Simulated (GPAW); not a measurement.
# Mg2Ge (Fm-3m): the Mg K absorption edge

What does one-electron theory with a core hole give for the Mg K edge of Mg2Ge (Fm-3m)?

Program: GPAW 26.7.0. Level of theory: X-ray absorption from dipole matrix elements to empty bands, plane-wave PAW revPBE. Results are calculated unless marked as measured.

The database entry behind the starting cell differs from later determinations by our own check (0.1 to 0.3 % short, probably kX units), so it need not match the best structure at ambient conditions.

### Step 1. The structure

Symmetry: Fm-3m, No. 225, cubic system. Conventional cell: a = 6.378 Å, b = 6.378 Å, c = 6.378 Å, α = 90.00°, β = 90.00°, γ = 90.00°. Nearest to Ge lie 8 Mg at 2.76 Å. Nearest to Mg lie 4 Ge at 2.76 Å. Farther neighbours are not listed.

### Step 2. The field without a hole

A plain self-consistent run shows whether there is a gap, which decides the set-up of the core-hole run.

The input, scf.py:

```python
import numpy as np
from ase import Atoms
from ase.parallel import parprint, paropen
from gpaw import GPAW, PW, FermiDirac, Mixer, MixerDif, setup_paths
from gpaw.test import gen
setup_paths.insert(0, '.')
gen('Mg', name='nch1s', xcname='revPBE', corehole=(1, 0, 0), write_xml=True)
from gpaw.mpi import world
world.barrier()

atoms = Atoms('GeMg2',
    cell=[[0, 3.189, 3.189],
     [3.189, 0, 3.189],
     [3.189, 3.189, 0]],
    scaled_positions=[[0, 0, 0],
     [0.75, 0.75, 0.75],
     [0.25, 0.25, 0.25]],
    pbc=True)
atoms.calc = calc = GPAW(legacy_gpaw=True, mode=PW(430), xc='revPBE', setups={1: 'nch1s'},
    kpts={'size': (7, 7, 7), 'gamma': True}, occupations=FermiDirac(0.05),
    charge=0, mixer=Mixer(0.1, 5, 50), maxiter=150,
    convergence={'density': 0.0001}, txt='scf.txt')
energy = atoms.get_potential_energy() + calc.get_reference_energy()
ef = calc.get_fermi_level()
out = dict(energy=energy, fermi=ef, forces=atoms.get_forces().tolist())
parprint(f'all-electron energy {energy:.4f} eV, Fermi level {ef:.4f} eV')
ev = np.array([[calc.get_eigenvalues(k, s) for k in range(len(calc.get_ibz_k_points()))] for s in range(calc.get_number_of_spins())])
out['homo'], out['lumo'], out['counts'] = ev[ev < ef].max(), ev[ev > ef].min(), sorted(set((ev < ef).sum((0, 2)).tolist()))
out['filled'] = (ev[:, 0] < ef).sum(1).tolist()
import json
with paropen('out.json', 'w') as f:
    json.dump(out, f)
```

On the command line:

```console
$ OMP_NUM_THREADS=1 mpirun -n 4 gpaw python scf.py
```

Numbers of over 12 decimals in the logs are rounded to 6 here.

Log:

```text
Input parameters:
  convergence: {density: 0.0001}
  kpts: {gamma: True,
         size: (7, 7, 7)}
  maxiter: 150
  mixer: {backend: pulay,
          beta: 0.1,
          method: separate,
          nmaxold: 5,
          weight: 50}
  mode: {ecut: 430.0,
         name: pw}
  occupations: {fixmagmom: False,
                name: fermi-dirac,
                width: 0.05}
  setups: {1: nch1s}
  xc: revPBE

Initialize ...

[... PAW data sets ...]

Reference energy: -68005.686659  # eV

Spin-paired calculation

[... convergence settings ...]
Symmetries present (total): 24
  [... symmetry matrices ...]

343 k-points: 7 x 7 x 7 Monkhorst-Pack grid
20 k-points in the irreducible part of the Brillouin zone
       k-points in crystal coordinates                weights
   0:     0.00000000    0.00000000    0.00000000          1/343
   1:     0.14285714    0.14285714    0.00000000          6/343
   2:     0.14285714    0.14285714    0.14285714          8/343
   3:     0.28571429    0.14285714    0.14285714         12/343
   4:     0.28571429    0.28571429    0.00000000          6/343
   5:     0.28571429    0.28571429    0.14285714         24/343
   6:     0.28571429    0.28571429    0.28571429          8/343
   7:     0.42857143   -0.28571429   -0.28571429         12/343
   8:     0.42857143    0.28571429   -0.42857143         48/343
   9:     0.42857143    0.28571429   -0.28571429         24/343
          ...
  19:     0.42857143    0.42857143    0.42857143          8/343

Wave functions: Plane wave expansion
  Cutoff energy: 430.000 eV
  Number of coefficients (min, max): 1298, 1363
  Pulay-stress correction: 0.000000 eV/Ang^3 (de/decut=0.000000)
  Using FFTW library
  Wavefunction extrapolation:
    Improved wavefunction reuse through dual PAW basis

Occupation numbers: Fermi-Dirac:
  width: 0.0500  # eV

Eigensolver
   Davidson(niter=2)

Densities:
  Coarse grid: 24*24*24 grid
  Fine grid: 48*48*48 grid
  Total Charge: 0.000000

Density mixing:
  Method: separate
  Backend: pulay
  Linear mixing parameter: 0.1
  old densities: 5
  Width of damping distribution: 1.1
  Damping of long wavelength oscillations: 50

[... Hamiltonian set-up ...]
Number of atoms: 3
Number of atomic orbitals: 20
Number of bands in calculation: 19
Number of valence electrons: 24
Bands to converge: occupied

... initialized

Initializing position-dependent things.

Density initialized from atomic densities
Creating initial wave functions:
  19 bands from LCAO basis set

                      Mg

            Mg

       Ge

Atomic positions and initial magnetic moments

Positions:
   0 Ge     0.000000    0.000000    0.000000    ( 0.0000,  0.0000,  0.0000)
   1 Mg     4.783500    4.783500    4.783500    ( 0.0000,  0.0000,  0.0000)
   2 Mg     1.594500    1.594500    1.594500    ( 0.0000,  0.0000,  0.0000)

Unit cell:
           periodic     x           y           z      points  spacing
  1. axis:    yes    0.000000    3.189000    3.189000    24     0.1534
  2. axis:    yes    3.189000    0.000000    3.189000    24     0.1534
  3. axis:    yes    3.189000    3.189000    0.000000    24     0.1534

  Lengths:   4.509927   4.509927   4.509927
  Angles:   60.000000  60.000000  60.000000

Effective grid spacing dv^(1/3) = 0.1674

iter:   1    -8.077178
iter:   2    -7.997079   -0.54  -1.16
iter:   3    -7.832570   -0.88  -1.23
iter:   4    -7.844139   -1.44  -1.66
iter:   5    -7.845280   -1.92  -1.88
iter:   6    -7.845241c  -2.33  -2.74
iter:   7    -7.845004c  -3.95  -2.83
iter:   8    -7.844896c  -4.74  -3.02
iter:   9    -7.844910c  -5.26  -3.43
iter:  10    -7.844901c  -5.83  -4.13c
iter:  11    -7.844902c  -6.98  -4.32c
iter:  12    -7.844903c  -7.69c -4.75c

Converged after 12 iterations.

Dipole moment: (0.000000, 0.000000, 0.000000) |e|*Ang

Energy contributions relative to reference atoms: (reference = -68005.686659)

Kinetic:        +12.817819
Potential:       -8.269768
External:        +0.000000
XC:             -12.376266
Entropy (-ST):   -0.000696
Local:           -0.016339
SIC:             +0.000000
--------------------------
Free energy:     -7.845250
Extrapolated:    -7.844903

Showing only first 2 kpts
 Kpt  Band  Eigenvalues  Occupancy
  0    10      4.62556    1.84992
  0    11      4.62556    1.84992
  0    12      5.78319    0.00000
  0    13      7.46014    0.00000

  1    10      3.99611    2.00000
  1    11      3.99611    2.00000
  1    12      6.78652    0.00000
  1    13      7.17279    0.00000

Fermi level: 4.75114

Gap: 0.281 eV
Transition (v -> c):
  (s=0, k=0, n=11, [0.00, 0.00, 0.00]) -> (s=0, k=16, n=12, [0.43, 0.43, 0.00])
Direct/indirect transitions are different
Direct gap: 1.158 eV
Transition at: (s=0, k=0, n=11, [0.00, 0.00, 0.00])

Forces in eV/Ang:
  0 Ge    0.00000   -0.00000    0.00000
  1 Mg    0.00000    0.00000    0.00000
  2 Mg   -0.00000   -0.00000   -0.00000
Scalar-relativistic atomic revPBE calculation for Mg (Magnesium, Z=12)
Core hole in 1s state (1s occupation: 2.0)
450 radial gridpoints.
|------------------------------------------------|
|------------------------------------------------|
[... the atom generator's iteration count ...]

Energy contributions:
-------------------------
Kinetic:     +200.569108
XC:           -16.421278
Potential:   -384.499209
-------------------------
Total:       -200.351379

state      eigenvalue         ekin         rmax
-----------------------------------------------
1s^2.0 :   -46.300949    67.557884        0.085
2s^2.0 :    -2.938462     8.693841        0.547
2p^6.0 :    -1.712536     7.798470        0.479
3s^2.0 :    -0.172040     0.637418        2.581
3p^0.0 :    -0.049218     0.323629        3.460
-----------------------------------------------
(units: Bohr and Hartree)

Generating PAW setup
Kinetic energy of the core from tauc = 135.363916
Cutoffs:
rc(s)=2.060
rc(p)=2.050
rc(d)=1.960
rc(vbar)=2.000
rc(comp)=1.950
rc(nct)=2.060

Kinetic energy of the core states: 135.115767
Charge: 0.0
Core electrons: 2.0
Valence electrons: 10.0
Pseudo-core charge: 0.000000
Shape function alpha=2.630
Pseudo-electron charge 2.885420
state    eigenvalue         norm
--------------------------------
2s(2) :    -2.938462     0.140624
3s(2) :    -0.172040     1.006689
2p(6) :    -1.712536     0.098465
3p(0) :    -0.049218     0.994230
*d    :     0.000000
--------------------------------

Diagonalizing with gridspacing h=0.050

state   all-electron     PAW
-------------------------------
2s:      -2.938462    -2.939045
2p:      -1.712536    -1.713371
*d:                    0.028244
*f:                    0.064252
-------------------------------
all-electron energy -68013.5316 eV, Fermi level 4.7511 eV
```

It took 4.7 s on 4 MPI ranks of Arm Neoverse V2, shared host; peak memory 0.18 GiB; 18 s of CPU time.

The mesh shows a gap of only 0.28 eV, so the system is treated as a metal and the core electron is put at the Fermi level (neutral cell).

### Step 3. Spectrum without a core hole, Mg atom 2

Without a hole the spectrum is the empty density of states of the right symmetry on the absorber, weighted by matrix elements. It needs only the small cell and serves as the baseline. The data set with a hole of occupation 0 only carries the core orbital.

The absorber has 4 Ge at 2.76 Å and 6 Mg at 3.19 Å (10-fold, site symmetry -43m).

The input, xas.py:

```python
import numpy as np
from ase import Atoms
from ase.parallel import parprint, paropen
from gpaw import GPAW, PW, FermiDirac, Mixer, MixerDif, setup_paths
from gpaw.test import gen
setup_paths.insert(0, '.')
gen('Mg', name='nch1s', xcname='revPBE', corehole=(1, 0, 0), write_xml=True)
from gpaw.mpi import world
world.barrier()

atoms = Atoms('GeMg2',
    cell=[[0, 3.189, 3.189],
     [3.189, 0, 3.189],
     [3.189, 3.189, 0]],
    scaled_positions=[[0, 0, 0],
     [0.75, 0.75, 0.75],
     [0.25, 0.25, 0.25]],
    pbc=True)
atoms.calc = calc = GPAW(legacy_gpaw=True, mode=PW(430), xc='revPBE', setups={1: 'nch1s'},
    kpts={'size': (9, 9, 9), 'gamma': True}, occupations=FermiDirac(0.1),
    charge=0, mixer=Mixer(0.1, 5, 50), maxiter=150,
    convergence={'density': 0.0001}, txt='scf.txt')
energy = atoms.get_potential_energy() + calc.get_reference_energy()
ef = calc.get_fermi_level()
out = dict(energy=energy, fermi=ef, forces=atoms.get_forces().tolist())
parprint(f'all-electron energy {energy:.4f} eV, Fermi level {ef:.4f} eV')
ev = np.array([[calc.get_eigenvalues(k, s) for k in range(len(calc.get_ibz_k_points()))] for s in range(calc.get_number_of_spins())])
out['homo'], out['lumo'], out['counts'] = ev[ev < ef].max(), ev[ev > ef].min(), sorted(set((ev < ef).sum((0, 2)).tolist()))
out['filled'] = (ev[:, 0] < ef).sum(1).tolist()

from ase.units import Ha
from gpaw.xas import dipole_matrix_elements
nb = int(calc.get_number_of_electrons() / 2) + 42
top, nb = nb, nb + 8 + nb // 12
nscf = calc.fixed_density(kpts={'size': (6, 6, 6), 'gamma': True}, nbands=nb,
    convergence={'bands': top, 'eigenstates': 1e-5}, maxiter=60, txt='nscf.txt')
cell = atoms.cell.array
ops = [cell.T @ U.T @ np.linalg.inv(cell.T) for U in nscf.wfs.kd.symmetry.op_scc]
E = np.arange(-25, 34, 0.1)
fwhm = np.interp(E, [4, 25], [0.9, 3.5])
Y, X, zero, highest = 0, 0, 1e9, 1e9
for spin in range(nscf.get_number_of_spins()):
    wfs = nscf.wfs
    A = dipole_matrix_elements(wfs.setups[1])
    eps = np.zeros((wfs.kd.nibzkpts, nb))
    d = np.zeros((3, A.shape[1], wfs.kd.nibzkpts, nb), complex)
    for kpt in wfs.kpt_u:
        if kpt.s == spin and 1 in kpt.P_ani:
            eps[kpt.k] = kpt.eps_n * Ha
            d[:, :, kpt.k] = (kpt.weight * wfs.nspins / 2) ** 0.5 * np.inner(A, kpt.P_ani[1])
    world.sum(eps)
    world.sum(d)
    T = np.einsum('amkn,bmkn->abkn', d, d.conj()).real
    T = sum(np.einsum('ai,ijkn,bj->abkn', R, T, R) for R in ops) / len(ops)
    empty = eps > ef
    zero, highest = min(zero, eps[empty].min()), min(highest, eps[:, top - 1].min())
    lines = [(eps, T, empty)] if spin == 0 else lines + [(eps, T, empty)]
for eps, T, empty in lines:
    f = np.einsum('aakn->akn', T).reshape(3, -1)
    x = eps.ravel() - zero
    w = np.interp(x, E, fwhm) / 2.35482
    g = np.exp(-0.5 * ((E[:, None] - x) / w) ** 2) / (w * (2 * np.pi) ** 0.5)
    Y = Y + (f * empty.ravel()) @ g.T
    X = X + (f * ~empty.ravel()) @ g.T
out.update(E=E.round(2).tolist(), xas=Y.tolist(), xes=X.tolist(), zero=zero, valid=highest - zero, nk=len(eps), nb=nb)
for i in range(0, len(E), 10):
    parprint(f'{E[i]:7.2f}', *(f'{v:10.3e}' for v in Y[:, i]))
import json
with paropen('out.json', 'w') as f:
    json.dump(out, f)
```

On the command line:

```console
$ OMP_NUM_THREADS=1 mpirun -n 4 gpaw python xas.py
```

Log:

```text
Input parameters:
  convergence: {density: 0.0001}
  kpts: {gamma: True,
         size: (9, 9, 9)}
  maxiter: 150
  mixer: {backend: pulay,
          beta: 0.1,
          method: separate,
          nmaxold: 5,
          weight: 50}
  mode: {ecut: 430.0,
         name: pw}
  occupations: {fixmagmom: False,
                name: fermi-dirac,
                width: 0.1}
  setups: {1: nch1s}
  xc: revPBE

Initialize ...

[...]
*d    :     0.000000
--------------------------------

Diagonalizing with gridspacing h=0.050

state   all-electron     PAW
-------------------------------
2s:      -2.938462    -2.939045
2p:      -1.712536    -1.713371
*d:                    0.028244
*f:                    0.064252
-------------------------------
all-electron energy -68013.5394 eV, Fermi level 4.7604 eV
[...]
32.00  8.690e-06  8.690e-06  8.690e-06
  33.00  9.576e-06  9.576e-06  9.576e-06
[key lines of the parts left out:]
Converged after 12 iterations.
Dipole moment: (0.000000, 0.000000, 0.000000) |e|*Ang
Free energy:     -7.855525
Fermi level: 4.76041
```

It took 11 s on 4 MPI ranks; peak memory 0.21 GiB.

The Mg K spectrum, Mg atom 2, no core hole (energy from the lowest empty level; intensity scaled to a mean of 1 over the first 20 eV):

```csv
E (eV),intensity
-2.0,0.00
-1.0,0.00
0.0,0.05
1.0,0.24
2.0,0.64
3.0,1.20
4.0,0.71
5.0,0.83
6.0,0.97
7.0,0.66
8.0,0.82
9.0,1.00
10.0,1.28
11.0,1.12
12.0,1.69
13.0,1.65
14.0,1.09
15.0,1.10
16.0,1.29
17.0,1.19
18.0,0.97
19.0,0.94
20.0,0.96
21.0,0.88
22.0,0.78
23.0,0.78
24.0,0.90
25.0,0.98
26.0,0.93
27.0,0.82
28.0,0.74
29.0,0.75
30.0,0.83
```

Main maxima below 24 eV (height): 3.2 eV (1.23), 5.7 eV (1.04), 9.8 eV (1.31), 12.5 eV (1.80) and 16.2 eV (1.30). A K edge sees empty p states on the absorber.

The same matrix elements for filled bands give the Mg K emission of Mg atom 2 (ground-state approximation; energy from the lowest empty level, largest value 1):

```csv
E (eV),emission
-24.00,0.00
-23.25,0.00
-22.50,0.00
-21.75,0.00
-21.00,0.00
-20.25,0.00
-19.50,0.00
-18.75,0.00
-18.00,0.00
-17.25,0.00
-16.50,0.00
-15.75,0.00
-15.00,0.00
-14.25,0.00
-13.50,0.00
-12.75,0.00
-12.00,0.00
-11.25,0.00
-10.50,0.00
-9.75,0.02
-9.00,0.16
-8.25,0.26
-7.50,0.03
-6.75,0.00
-6.00,0.00
-5.25,0.04
-4.50,0.29
-3.75,0.30
-3.00,0.49
-2.25,0.82
-1.50,0.91
-0.75,0.45
0.00,0.07
0.75,0.00
1.50,0.00
2.25,0.00
3.00,0.00
```

Emission maxima: -8.4 eV (0.29) and -1.8 eV (1.00).

### Step 4. Supercell without a hole, the energy reference

The photon energy needs a difference of total energies, so the cell and mesh of the coming hole run are first run without a hole.

Edit scf.py of step 2 so:

```diff
@@ -10,12 +10,27 @@
 
-atoms = Atoms('GeMg2',
-    cell=[[0, 3.189, 3.189],
-     [3.189, 0, 3.189],
-     [3.189, 3.189, 0]],
+atoms = Atoms('Ge6Mg12',
+    cell=[[3.189, 6.378, 3.189],
+     [6.378, -3.189, -3.189],
+     [3.189, 3.189, -6.378]],
     scaled_positions=[[0, 0, 0],
-     [0.75, 0.75, 0.75],
-     [0.25, 0.25, 0.25]],
+     [0.5, 0.16666667, 0.16666667],
+     [0, 0.33333333, 0.33333333],
+     [0.5, 0.5, 0.5],
+     [0, 0.66666667, 0.66666667],
+     [0.5, 0.83333333, 0.83333333],
+     [0.125, 0.375, 0.625],
+     [0.625, 0.54166667, 0.79166667],
+     [0.125, 0.70833333, 0.95833333],
+     [0.625, 0.875, 0.125],
+     [0.125, 0.04166667, 0.29166667],
+     [0.625, 0.20833333, 0.45833333],
+     [0.375, 0.125, 0.875],
+     [0.875, 0.29166667, 0.04166667],
+     [0.375, 0.45833333, 0.20833333],
+     [0.875, 0.625, 0.375],
+     [0.375, 0.79166667, 0.54166667],
+     [0.875, 0.95833333, 0.70833333]],
     pbc=True)
-atoms.calc = calc = GPAW(legacy_gpaw=True, mode=PW(430), xc='revPBE', setups={1: 'nch1s'},
-    kpts={'size': (7, 7, 7), 'gamma': True}, occupations=FermiDirac(0.05),
+atoms.calc = calc = GPAW(legacy_gpaw=True, mode=PW(430), xc='revPBE', setups={6: 'nch1s'},
+    kpts={'size': (3, 3, 3), 'gamma': True}, occupations=FermiDirac(0.1),
     charge=0, mixer=Mixer(0.1, 5, 50), maxiter=150,
```

On the command line:

```console
$ OMP_NUM_THREADS=1 mpirun -n 4 gpaw python scf.py
```

Log:

```text
Input parameters:
  convergence: {density: 0.0001}
  kpts: {gamma: True,
         size: (3, 3, 3)}
  maxiter: 150
  mixer: {backend: pulay,
          beta: 0.1,
          method: separate,
          nmaxold: 5,
          weight: 50}
  mode: {ecut: 430.0,
         name: pw}
  occupations: {fixmagmom: False,
                name: fermi-dirac,
                width: 0.1}
  setups: {6: nch1s}
  xc: revPBE

Initialize ...

[...]
2s(2) :    -2.938462     0.140624
3s(2) :    -0.172040     1.006689
2p(6) :    -1.712536     0.098465
3p(0) :    -0.049218     0.994230
*d    :     0.000000
--------------------------------

Diagonalizing with gridspacing h=0.050

state   all-electron     PAW
-------------------------------
2s:      -2.938462    -2.939045
2p:      -1.712536    -1.713371
*d:                    0.028244
*f:                    0.064252
-------------------------------
all-electron energy -408081.1822 eV, Fermi level 4.8319 eV
[key lines of the parts left out:]
Converged after 21 iterations.
Dipole moment: (-0.000000, -0.000000, -0.000000) |e|*Ang
Free energy:    -47.077305
Fermi level: 4.83191
```

Run time: 73 s. Hardware: 4 MPI ranks; peak memory 0.31 GiB; 4.9 min of CPU time.

Reference energy: -408081.182 eV with the cores included.

(Continued in part 2 of 3.)

[Banner, clock and machine lines of the logs are left out without a mark of their own.]

[Logs are printed without paths, hosts, clocks, repeated set-up lines and the standing remarks that a program may print on its own settings, such as how far it seeks lower states.]

[Hosts, paths, dates, database ids (printed as entryN), source tags and the programs' standing remarks are cut or masked in the printed files.]

[Lists of maxima count a maximum above −3 eV only where it reaches 4 % of the highest in the window and stands out from its surroundings by 2 % of it (1.5 % where it reaches 55 %); shoulders and weaker maxima are passed over, and of the rest the first, up to two pre-edge ones and the few strongest are named.]
